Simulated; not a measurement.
# The hydrogen interstitial H_i (antibonding, by N) in GaN (F-43m) at charge −1

Wanted: the geometry of H_i (antibonding, by N) at charge −1 in GaN (F-43m), and the states that it brings. We take a cell of 54 host atoms with 1 H put in.

Method: plane-wave PAW DFT, r2SCAN; relaxation and single points of a defect supercell at fixed charge in a uniform background.

## Step 1: Starting point

The cell holds 55 atoms: 27 Ga, 27 N and 1 H. Its edges and angles: a = 9.399 Å, b = 9.399 Å, c = 9.399 Å, α = 60.0°, β = 60.0°, γ = 60.0°. It derives from GaN (space group F-43m). Nearest the centre at fractional (0.461, 0.461, 0.285): H55 at 0.00 Å, N28 at 1.01 Å, Ga27 at 1.85 Å, Ga33 at 1.85 Å, Ga45 at 1.85 Å, N26 at 2.38 Å, N44 at 2.38 Å, N32 at 2.38 Å. The cell carries charge −1.

Coordinates:

```xyz
55
Lattice="0.0000 6.6461 6.6461 6.6461 0.0000 6.6461 6.6461 6.6461 0.0000" Properties=species:S:1:pos:R:3 pbc="T T T"
Ga    0.0000    0.0000    0.0000
N     1.1077    1.1077    1.1077
Ga    2.2154    2.2154    0.0000
N     3.3230    3.3230    1.1077
Ga    4.4307    4.4307    0.0000
N     5.5384    5.5384    1.1077
Ga    2.2154    0.0000    2.2154
N     3.3230    1.1077    3.3230
Ga    4.4307    2.2154    2.2154
N     5.5384    3.3230    3.3230
Ga    6.6461    4.4307    2.2154
N     7.7538    5.5384    3.3230
Ga    4.4307    0.0000    4.4307
N     5.5384    1.1077    5.5384
Ga    6.6461    2.2154    4.4307
N     7.7538    3.3230    5.5384
Ga    8.8614    4.4307    4.4307
N     9.9691    5.5384    5.5384
Ga    0.0000    2.2154    2.2154
N     1.1077    3.3230    3.3230
Ga    2.2154    4.4307    2.2154
N     3.3230    5.5384    3.3230
Ga    4.4307    6.6461    2.2154
N     5.5384    7.7538    3.3230
Ga    2.2154    2.2154    4.4307
N     3.3230    3.3230    5.5384
Ga    4.4307    4.4307    4.4307
N     5.5384    5.5384    5.5384
Ga    6.6461    6.6461    4.4307
N     7.7538    7.7538    5.5384
Ga    4.4307    2.2154    6.6461
N     5.5384    3.3230    7.7538
Ga    6.6461    4.4307    6.6461
N     7.7538    5.5384    7.7538
Ga    8.8614    6.6461    6.6461
N     9.9691    7.7538    7.7538
Ga    0.0000    4.4307    4.4307
N     1.1077    5.5384    5.5384
Ga    2.2154    6.6461    4.4307
N     3.3230    7.7538    5.5384
Ga    4.4307    8.8614    4.4307
N     5.5384    9.9691    5.5384
Ga    2.2154    4.4307    6.6461
N     3.3230    5.5384    7.7538
Ga    4.4307    6.6461    6.6461
N     5.5384    7.7538    7.7538
Ga    6.6461    8.8614    6.6461
N     7.7538    9.9691    7.7538
Ga    4.4307    4.4307    8.8614
N     5.5384    5.5384    9.9691
Ga    6.6461    6.6461    8.8614
N     7.7538    7.7538    9.9691
Ga    8.8614    8.8614    8.8614
N     9.9691    9.9691    9.9691
H     4.9529    4.9529    6.1239
```

Screening for the image-charge correction: ε∞ = 6.00, ε0 = 10.56, computed on the host (DFPT, PBEsol, on the r2SCAN cell), and a cell off the functional's own equilibrium shifts the ionic part.

The relaxed host is scaled by −1.5 % along all axes; the dielectric constants are those of the unstrained host.

The cell's shortest repeat is 9.4 Å.

## Step 2: Relaxing the atoms, r2SCAN

Random displacements of about 0.05 Å break the site symmetry at the start, so that the relaxation can reach a distorted minimum if there is one. Forces are taken on a 2×2×2 shifted mesh. The cell holds 1 electron more than the neutral one, with a uniform background that keeps it neutral on the whole.

The input, qm1.relax/input.yaml:

```yaml
crystal:
  lattice:
    - [0.0, 6.64608147, 6.64608147]
    - [6.64608147, 0.0, 6.64608147]
    - [6.64608147, 6.64608147, 0.0]
  atoms:
    - { symbol: Ga, position: [0.0, 0.0, 0.0] }
    - { symbol: "N", position: [0.08333333, 0.08333333, 0.08333333] }
    - { symbol: Ga, position: [0.0, 0.0, 0.33333333] }
    - { symbol: "N", position: [0.08333333, 0.08333333, 0.41666667] }
    - { symbol: Ga, position: [0.0, 0.0, 0.66666667] }
    - { symbol: "N", position: [0.08333333, 0.08333333, 0.75] }
    - { symbol: Ga, position: [0.0, 0.33333333, 0.0] }
    - { symbol: "N", position: [0.08333333, 0.41666667, 0.08333333] }
    - { symbol: Ga, position: [0.0, 0.33333333, 0.33333333] }
    - { symbol: "N", position: [0.08333333, 0.41666667, 0.41666667] }
    - { symbol: Ga, position: [0.0, 0.33333333, 0.66666667] }
    - { symbol: "N", position: [0.08333333, 0.41666667, 0.75] }
    - { symbol: Ga, position: [0.0, 0.66666667, 0.0] }
    - { symbol: "N", position: [0.08333333, 0.75, 0.08333333] }
    - { symbol: Ga, position: [0.0, 0.66666667, 0.33333333] }
    - { symbol: "N", position: [0.08333333, 0.75, 0.41666667] }
    - { symbol: Ga, position: [0.0, 0.66666667, 0.66666667] }
    - { symbol: "N", position: [0.08333333, 0.75, 0.75] }
    - { symbol: Ga, position: [0.33333333, 0.0, 0.0] }
    - { symbol: "N", position: [0.41666667, 0.08333333, 0.08333333] }
    - { symbol: Ga, position: [0.33333333, 0.0, 0.33333333] }
    - { symbol: "N", position: [0.41666667, 0.08333333, 0.41666667] }
    - { symbol: Ga, position: [0.33333333, 0.0, 0.66666667] }
    - { symbol: "N", position: [0.41666667, 0.08333333, 0.75] }
    - { symbol: Ga, position: [0.33333333, 0.33333333, 0.0] }
    - { symbol: "N", position: [0.41666667, 0.41666667, 0.08333333] }
    - { symbol: Ga, position: [0.33333333, 0.33333333, 0.33333333] }
    - { symbol: "N", position: [0.41666667, 0.41666667, 0.41666667] }
    - { symbol: Ga, position: [0.33333333, 0.33333333, 0.66666667] }
    - { symbol: "N", position: [0.41666667, 0.41666667, 0.75] }
    - { symbol: Ga, position: [0.33333333, 0.66666667, 0.0] }
    - { symbol: "N", position: [0.41666667, 0.75, 0.08333333] }
    - { symbol: Ga, position: [0.33333333, 0.66666667, 0.33333333] }
    - { symbol: "N", position: [0.41666667, 0.75, 0.41666667] }
    - { symbol: Ga, position: [0.33333333, 0.66666667, 0.66666667] }
    - { symbol: "N", position: [0.41666667, 0.75, 0.75] }
    - { symbol: Ga, position: [0.66666667, 0.0, 0.0] }
    - { symbol: "N", position: [0.75, 0.08333333, 0.08333333] }
    - { symbol: Ga, position: [0.66666667, 0.0, 0.33333333] }
    - { symbol: "N", position: [0.75, 0.08333333, 0.41666667] }
    - { symbol: Ga, position: [0.66666667, 0.0, 0.66666667] }
    - { symbol: "N", position: [0.75, 0.08333333, 0.75] }
    - { symbol: Ga, position: [0.66666667, 0.33333333, 0.0] }
    - { symbol: "N", position: [0.75, 0.41666667, 0.08333333] }
    - { symbol: Ga, position: [0.66666667, 0.33333333, 0.33333333] }
    - { symbol: "N", position: [0.75, 0.41666667, 0.41666667] }
    - { symbol: Ga, position: [0.66666667, 0.33333333, 0.66666667] }
    - { symbol: "N", position: [0.75, 0.41666667, 0.75] }
    - { symbol: Ga, position: [0.66666667, 0.66666667, 0.0] }
    - { symbol: "N", position: [0.75, 0.75, 0.08333333] }
    - { symbol: Ga, position: [0.66666667, 0.66666667, 0.33333333] }
    - { symbol: "N", position: [0.75, 0.75, 0.41666667] }
    - { symbol: Ga, position: [0.66666667, 0.66666667, 0.66666667] }
    - { symbol: "N", position: [0.75, 0.75, 0.75] }
    - { symbol: H, position: [0.460716, 0.460716, 0.284518] }
  host:
    repeats: [3, 3, 3]
    atoms:
      - { symbol: Ga, position: [0.0, 0.0, 0.0] }
      - { symbol: "N", position: [0.25, 0.25, 0.25] }
total_charge: -1
basis:
  ecutwfc: 500
  xc_grid: 2
hamiltonian:
  xc: r2scan
  pseudopotentials: { kind: paw, paw: { folder: soft_1 } }
kpoints:
  mp_grid: { grid: [2, 2, 2], shift: [0.5, 0.5, 0.5] }
scf:
  occupations: { method: fixed }
  max_iter: 100
output:
  forces: true
  charged_corrections:
    epsilon: 6.0
    static_epsilon: 10.56
    defect_position: [0.460716, 0.460716, 0.284518]
relax:
  f_tol: 0.02
  max_steps: 80
  random_displacement: { amplitude: 0.05, seed: 7828 }
checkpoint:
  write: "../qm1.relax.run"
  compress: false
  write_wavefunctions: true
  write_every: 100000
```

Run with:

```sh
$ dft run input.yaml --threads 4 --pin off --max-ram 7536MiB --backend cpu --events-out ev --progress --plain --runs-dir out
```

Numbers of over 12 decimals in the logs are rounded to 6 here.

The program printed:

```text
[... repeated set-up lines and file paths are left out, and long positions are rounded to six places ...]
Engine: dft, aarch64-unknown-linux-gnu
Pseudopotentials: kind: paw
Pseudopotential: Ga, paw, valence charge 13, recommended cutoff 500 eV (meta_gga), soft_1/Ga.paw
Pseudopotential: N, paw, valence charge 5, recommended cutoff 500 eV (meta_gga), soft_1/N.paw
Pseudopotential: H, paw, valence charge 1, recommended cutoff 500 eV (meta_gga), soft_1/H.paw
Functional definition: r2SCAN
  parameter k0 = 0.174
  parameter k1 = 0.065
  parameter a1 = 4.9479
  exchange = r2scan_x(k0 = k0, k1 = k1, a1 = a1)
  correlation = r2scan_c
Crystal: 55 atoms, lattice volume = 587.120 Å³
Basis set: ecut = 500 eV, 15009 PW (Γ), exchange–correlation on 144×144×144 points (8 copies of the dense FFT grid, shifted against one another)
Bands: 299, of which v1, the nominal top of the filled ones, is band 244 counted from 1 (243 counted from 0)
Symmetry: 1 space group operations
k-points: 4 of 8 (time reversal used)
Non-local potential: Ga, projectors of the file, l = 0: 2, l = 1: 2, l = 2: 3, l = 3: 1
Non-local potential: N, projectors of the file, l = 0: 2, l = 1: 2, l = 2: 1
Non-local potential: H, projectors of the file, l = 0: 2, l = 1: 1
PAW form: soft (Blöchl's): semilocal exchange-correlation on the pseudo side does not see the compensation charge
PAW frozen core: Ga, regenerated for the run's functional (the file was generated under x = pbe(κ = 0.804, μ = 0.219515), c = pbe(β = 0.066725))
PAW frozen core: N, regenerated for the run's functional (the file was generated under x = pbe(κ = 0.804, μ = 0.219515), c = pbe(β = 0.066725))
PAW one-centre angular grid: Ga, 590 points (default); XC on 160 Gauss nodes
PAW one-centre angular grid: N, 302 points (default); XC on 160 Gauss nodes
PAW one-centre angular grid: H, 302 points (default); XC on 160 Gauss nodes
Initial density: superposition of atomic densities (chi_scale 0.1, normalization cell, long waves kept (reshape's long-wave potential 0.04 eV rms))
Initial wavefunctions: pseudopotential atomic-orbital guess
Functional: x = r2scan, c = r2scan; τ floored in thin density (d = 2e-4 eV/Å³)
SCF iter   1: F=—  HF=-112769.759348 eV  |F-HF|=—  |Δ(HF+E_count)|=         —  Δρ=1.16e-1  dr2=6.98e1  dr2_τ=9.11e0  ethr=3.10e-3  ⟨swp⟩=4.2  Hψ=3159  notcnv=0  defer=206
preconditioner: auto → Resta (q_TF=auto, 2.645 Å⁻¹)  ε∞=4.5  [insulator: Δε(μ)=0.577 eV  Ē_g=18.067 eV  n_scr=168 (ndim 8)  ℏωp=33.9 eV  f_vac=0.000  ε∞_Penn≈4.5]
SCF iter   2: F=—  HF=-112755.661341 eV  |F-HF|=—  |Δ(HF+E_count)|=    1.41e1  Δρ=5.10e-2  dr2=8.85e0  dr2_τ=1.08e0  ethr=3.10e-3  ⟨swp⟩=3.0  Hψ=2312  notcnv=0  defer=210
SCF iter   3: F=—  HF=-112757.012768 eV  |F-HF|=—  |Δ(HF+E_count)|=    1.35e0  Δρ=1.86e-2  dr2=1.38e0  dr2_τ=8.80e-2  ethr=1.81e-3  ⟨swp⟩=2.0  Hψ=1984  notcnv=0  defer=210
SCF iter   4: F=—  HF=-112757.024825 eV  |F-HF|=—  |Δ(HF+E_count)|=   1.21e-2  Δρ=3.49e-3  dr2=6.76e-2  dr2_τ=7.26e-3  ethr=2.84e-4  ⟨swp⟩=2.0  Hψ=1328  notcnv=0  defer=211
SCF iter   5: F=—  HF=-112757.027140 eV  |F-HF|=—  |Δ(HF+E_count)|=   2.32e-3  Δρ=2.27e-3  dr2=1.48e-2  dr2_τ=6.16e-4  ethr=1.39e-5  ⟨swp⟩=3.0  Hψ=2318  notcnv=0  defer=212
SCF iter   6: F=—  HF=-112757.029226 eV  |F-HF|=—  |Δ(HF+E_count)|=   2.09e-3  Δρ=7.89e-4  dr2=3.59e-3  dr2_τ=1.96e-4  ethr=3.03e-6  ⟨swp⟩=2.0  Hψ=1982  notcnv=0  defer=212
SCF iter   7: F=—  HF=-112757.029153 eV  |F-HF|=—  |Δ(HF+E_count)|=   7.38e-5  Δρ=2.10e-4  dr2=2.70e-4  dr2_τ=1.72e-5  ethr=7.35e-7  ⟨swp⟩=2.2  Hψ=2181  notcnv=0  defer=212
SCF iter   8: F=-112757.029166 eV  HF=-112757.029157 eV  |F-HF|=9.50e-6  |Δ(HF+E_count)|=   3.94e-6  Δρ=4.61e-5  dr2=7.80e-6  dr2_τ=4.88e-7  ethr=2.05e-9  ⟨swp⟩=3.0  Hψ=4865  notcnv=0
SCF 1 converged in 8 iterations: F = -112757.029166 eV  dr2 = 7.80e-6
  greatest PAW one-centre occupation: 0.995 electrons in one spin orbital (limit 2), on the Ga atom at site 32 (counted from 0), in its partial waves of l = 2
relax step   1: F+E_penalty+E_count = -112757.02916609 eV  Δ(F+E_penalty+E_count) = +0.000e0 eV  max|allowed force component| = 4.385e0 eV/Å  Δτ_max = 0.0000 Å  (8 SCF iters, dr2 threshold 1.00e-5 eV, accepted)
[... the SCF cycles and remarks between the steps are left out from here to the last step ...]
relax step   2: F+E_penalty+E_count = -112758.85417039 eV  Δ(F+E_penalty+E_count) = -1.825e0 eV  max|allowed force component| = 2.152e0 eV/Å  Δτ_max = 0.1008 Å  (6 SCF iters, dr2 threshold 1.00e-4 eV, accepted)
relax step   3: F+E_penalty+E_count = -112759.45938904 eV  Δ(F+E_penalty+E_count) = -6.052e-1 eV  max|allowed force component| = 3.355e-1 eV/Å  Δτ_max = 0.1374 Å  (6 SCF iters, dr2 threshold 1.00e-4 eV, accepted)
relax step   4: F+E_penalty+E_count = -112759.50024513 eV  Δ(F+E_penalty+E_count) = -4.086e-2 eV  max|allowed force component| = 4.622e-1 eV/Å  Δτ_max = 0.1050 Å  (6 SCF iters, dr2 threshold 7.04e-6 eV, accepted)
relax step   5: F+E_penalty+E_count = -112759.63983196 eV  Δ(F+E_penalty+E_count) = -1.396e-1 eV  max|allowed force component| = 1.397e0 eV/Å  Δτ_max = 0.1957 Å  (7 SCF iters, dr2 threshold 1.33e-5 eV, accepted)
relax step   6: F+E_penalty+E_count = -112759.82793648 eV  Δ(F+E_penalty+E_count) = -1.881e-1 eV  max|allowed force component| = 1.839e0 eV/Å  Δτ_max = 0.1984 Å  (6 SCF iters, dr2 threshold 1.00e-4 eV, accepted)
relax step   7: F+E_penalty+E_count = -112760.06042136 eV  Δ(F+E_penalty+E_count) = -2.325e-1 eV  max|allowed force component| = 1.254e0 eV/Å  Δτ_max = 0.1949 Å  (6 SCF iters, dr2 threshold 1.00e-4 eV, accepted)
relax step   8: F+E_penalty+E_count = -112760.12572670 eV  Δ(F+E_penalty+E_count) = -6.531e-2 eV  max|allowed force component| = 2.510e-1 eV/Å  Δτ_max = 0.0645 Å  (5 SCF iters, dr2 threshold 1.00e-4 eV, accepted)
relax step   9: F+E_penalty+E_count = -112760.13797196 eV  Δ(F+E_penalty+E_count) = -1.225e-2 eV  max|allowed force component| = 7.422e-2 eV/Å  Δτ_max = 0.0205 Å  (6 SCF iters, dr2 threshold 3.94e-6 eV, accepted)
relax step  10: F+E_penalty+E_count = -112760.13983567 eV  Δ(F+E_penalty+E_count) = -1.864e-3 eV  max|allowed force component| = 4.927e-2 eV/Å  Δτ_max = 0.0216 Å  (7 SCF iters, accepted)
SCF iter   1: F=—  HF=-112760.139639 eV  |F-HF|=—  |Δ(HF+E_count)|=         —  Δρ=5.37e-4  dr2=6.81e-4  dr2_τ=1.64e-3  ethr=1.85e-6  ⟨swp⟩=5.0  Hψ=2704  notcnv=0  defer=212
SCF iter   2: F=—  HF=-112760.140526 eV  |F-HF|=—  |Δ(HF+E_count)|=   8.88e-4  Δρ=2.81e-4  dr2=1.59e-4  dr2_τ=3.21e-6  ethr=1.39e-7  ⟨swp⟩=2.0  Hψ=2281  notcnv=0  defer=212
SCF iter   3: F=—  HF=-112760.140548 eV  |F-HF|=—  |Δ(HF+E_count)|=   2.14e-5  Δρ=5.11e-5  dr2=1.29e-5  dr2_τ=1.27e-6  ethr=3.25e-8  ⟨swp⟩=2.0  Hψ=1969  notcnv=0  defer=203
SCF iter   4: F=—  HF=-112760.140522 eV  |F-HF|=—  |Δ(HF+E_count)|=   2.61e-5  Δρ=2.08e-5  dr2=2.12e-6  dr2_τ=3.70e-7  ethr=2.64e-9  ⟨swp⟩=2.0  Hψ=1969  notcnv=0  defer=203
SCF iter   5: F=—  HF=-112760.140522 eV  |F-HF|=—  |Δ(HF+E_count)|=   1.92e-7  Δρ=8.08e-6  dr2=2.85e-7  dr2_τ=1.66e-8  ethr=4.35e-10  ⟨swp⟩=2.0  Hψ=1969  notcnv=0  defer=203
SCF iter   6: F=-112760.140522 eV  HF=-112760.140522 eV  |F-HF|=4.52e-8  |Δ(HF+E_count)|=   7.07e-8  Δρ=2.30e-6  dr2=2.94e-8  dr2_τ=2.53e-9  ethr=2.05e-11  ⟨swp⟩=4.0  Hψ=4140  notcnv=0
SCF 11 converged in 6 iterations: F = -112760.140522 eV  dr2 = 2.94e-8
relax step  11: F+E_penalty+E_count = -112760.14052172 eV  Δ(F+E_penalty+E_count) = -6.860e-4 eV  max|allowed force component| = 5.470e-3 eV/Å  Δτ_max = 0.0091 Å  (6 SCF iters, accepted)
NSCF: frozen V_eff on 4 k-points
the band table was solved once a step of the walk had ended and its energy, with any forces and stress, was formed, with the checks that follow a solve (4732 applications of the Hamiltonian). They found nothing against the state; [...]
iter 1 solved again at ethr=6.06e-12 eV; its pass at ethr=3.10e-3 eV (dr2=2.96e-8 eV) is discarded
SCF iter   1: F=—  HF=-112760.140522 eV  |F-HF|=—  |Δ(HF+E_count)|=         —  Δρ=2.30e-6  dr2=2.94e-8  dr2_τ=2.52e-9  ethr=6.06e-12  ⟨swp⟩=1.0  Hψ=3320  notcnv=0
SCF iter   2: F=-112760.140522 eV  HF=-112760.140522 eV  |F-HF|=2.34e-9  |Δ(HF+E_count)|=   1.26e-8  Δρ=1.31e-6  dr2=7.43e-9  dr2_τ=4.02e-10  ethr=6.03e-12  ⟨swp⟩=4.0  Hψ=3366  notcnv=0
SCF 12 converged in 2 iterations: F = -112760.140522 eV  dr2 = 7.43e-9
NSCF: frozen V_eff on 4 k-points
the band table was solved once a step of the walk had ended and its energy, with any forces and stress, was formed, with the checks that follow a solve (3567 applications of the Hamiltonian). They found nothing against the state; [...]
SCF converged after 2 iterations
Free energy (F): -112760.140522 eV
Harris-Foulkes:  -112760.140522 eV  (|F-HF|=2.34e-9)
Internal energy: -112760.140522 eV  (E = F + TS)
E sigma→0 (E₀):  -112760.140522 eV
Fermi energy:    12.935333 eV
--- Per-component energies (eV) ---
  E_band       = -81.603266
  E_kinetic    = 6591.615452
  E_local      = -37135.224634  (includes V_loc(G=0)·N_el)
  E_nonlocal   = -1429.917683
  E_hartree    = 23860.775174
  E_xc         = -3172.398965
  E_vxc        = -3843.251387  (∫ρ·V_xc dr)
  E_paw        = -57814.842513  (= ΣΔE_a)
  E_vpaw       = -12195.660669  (= ΣTr[D̂ρ^β])
  E_aug_tail   = 0.000237  (compensation charges beyond the density's cutoff)
  E_vtau       = 209.286851  (kinetic-family band-sum trace: ∫τ·v_τ [+ j·A + Jᵃ·Aᵃ] dr)
  E_ewald      = -43641.716577
  E_core_change = -18.431014  (= ΣΔE_core)
  E_smearing   = -0.000000  (= −TS)
  E_closure    = 0.000000  (closes the sum)
  E_deformation_potential = -18.978570  (in the stress; not in F)
  Σ components = -112760.140522   (vs F -112760.140522, Δ=0.00e0)
--- Forces (eV/Å), atoms counted from 1 ---
  atom   1  Ga     0.00080805     0.00097414     0.00032830
  atom   2  N     -0.00016320     0.00112302    -0.00120141
  [... 23 atoms left out ...]
  atom  26  N     -0.00287370    -0.00213763     0.00044704
  atom  27  Ga     0.00450457     0.00234577     0.00381605
  atom  28  N     -0.00544063    -0.00316974     0.00159915
  [... 2 atoms left out ...]
  atom  31  Ga     0.00166097     0.00043742    -0.00096893
  atom  32  N      0.00207593    -0.00211658     0.00134367
  atom  33  Ga    -0.00406542     0.00133367    -0.00211065
  [... 9 atoms left out ...]
  atom  43  Ga     0.00348794     0.00060692     0.00016476
  atom  44  N     -0.00229706    -0.00178689     0.00161319
  atom  45  Ga     0.00274536    -0.00307030    -0.00082652
  [... 9 atoms left out ...]
  atom  55  H      0.00353512     0.00381415    -0.00279749
  max |Σ_I F_I| component: 2.79e-4 eV/Å
--- Charged-cell corrections in eV (Makov–Payne, q = -1.000 e, ε = 10.560) ---
  F (periodic)     = -112760.140522  (uncorrected; the corrections below are reported, never added to it)
  E_corr1          = +0.235174  (monopole, q²α_M/2εL)
  F Makov-Payne    = -112759.905348  (F + E_corr1; no measured alignment; for a localised charge, not one spread in a band: unchecked)
  no potential alignment in this run, which stands beside a crystal: run the host's input off dft write-host-input, and read the two finished runs by dft place-levels (neither reads a slab, a wire or a sheet, whose cell leaves a vacuum)
--- Band table (eV) ---
  k-point 0: bands = ["-7.4945", "-6.8196", "-6.3960", "-6.2321", [... 291 left out ...] "20.0668", "20.5781", "20.6422", "20.7827"]
  k-point 1: bands = ["-7.4679", "-6.6855", "-6.5399", "-6.3930", [... 291 left out ...] "19.8944", "20.1083", "20.1580", "20.3357"]
  [... further k-points left out ...]
--- Relaxed structure (11 steps of the walk, 11 accepted, 0 SCFs on fresh bases) ---
  F+E_penalty+E_count = -112760.14052172 eV   max|allowed force component| = 5.470e-3 eV/Å
  atoms:
    - { symbol: Ga, position: [-0.001070, -0.001030, 0.005259] }
    - { symbol: N, position: [0.080829, 0.080899, 0.090990] }
    [... 23 atoms left out ...]
    - { symbol: N, position: [0.414029, 0.414052, 0.081464] }
    - { symbol: Ga, position: [0.328399, 0.328440, 0.339097] }
    - { symbol: N, position: [0.452151, 0.452332, 0.310004] }
    [... 2 atoms left out ...]
    - { symbol: Ga, position: [0.331975, 0.666769, 0.001546] }
    - { symbol: N, position: [0.413965, 0.757513, 0.081549] }
    - { symbol: Ga, position: [0.328435, 0.670833, 0.339255] }
    [... 9 atoms left out ...]
    - { symbol: Ga, position: [0.666754, 0.331984, 0.001564] }
    - { symbol: N, position: [0.757463, 0.413963, 0.081618] }
    - { symbol: Ga, position: [0.670597, 0.328498, 0.339395] }
    [... 9 atoms left out ...]
    - { symbol: H, position: [0.495743, 0.495941, 0.179081] }
```

Elapsed: 9.7 min, on 4 threads of Arm Neoverse V1, shared host; peak memory 5.1 GiB.

Step by step:

| step | energy less that of the first step (eV) | largest force component (eV/Å) |
| --- | --- | --- |
| 1 | 0.0000 | 4.3846 |
| 2 | -1.8250 | 2.1522 |
| 3 | -2.4302 | 0.3355 |
| 4 | -2.4711 | 0.4622 |
| 5 | -2.6107 | 1.3969 |
| 6 | -2.7988 | 1.8392 |
| 7 | -3.0313 | 1.2540 |
| 8 | -3.0966 | 0.2510 |
| 9 | -3.1088 | 0.0742 |
| 10 | -3.1107 | 0.0493 |
| 11 | -3.1114 | 0.0055 |

The atoms that moved most (Å, from the sites as typed, ahead of the random displacement, the mean shift of all atoms taken out):

| atom | dx | dy | dz | length |
| --- | --- | --- | --- | --- |
| N28 | -0.476 | -0.476 | 0.474 | 0.824 |
| H55 | -0.470 | -0.471 | 0.468 | 0.814 |
| Ga29 | -0.064 | -0.063 | 0.066 | 0.111 |
| N30 | 0.045 | 0.045 | -0.034 | 0.072 |
| N24 | 0.034 | 0.044 | -0.044 | 0.071 |
| N12 | 0.043 | 0.034 | -0.043 | 0.070 |
| Ga27 | 0.002 | 0.002 | -0.064 | 0.064 |
| Ga33 | 0.063 | 0.003 | -0.003 | 0.063 |

The largest force component ends at 0.0055 eV/Å, within the tolerance of 0.02 eV/Å. The energy fell by 3.11 eV, counted from the randomly displaced start.

Neighbours of H55 at the end:

| atom | distance (Å) |
| --- | --- |
| N28 | 1.005 |
| N26 | 2.006 |
| N32 | 2.009 |
| N44 | 2.010 |
| Ga27 | 2.226 |
| Ga33 | 2.228 |
| Ga45 | 2.229 |
| Ga31 | 2.269 |
| Ga43 | 2.270 |
| Ga49 | 2.272 |

[end of part 1 of 2]

[Logs are printed without paths, hosts, clocks, repeated set-up lines and the standing remarks that a program may print on its own settings, such as how far it seeks lower states.]

[Hosts, paths, dates, database ids (printed as entryN), source tags and the programs' standing remarks are cut or masked in the printed files.]

[A defect's name tells the site on which it was built; relaxed atoms can leave that site.]

[For some hosts the program warned that the k-mesh of the response run may be too coarse for force constants and the static dielectric constant; such warnings are not shown here.]
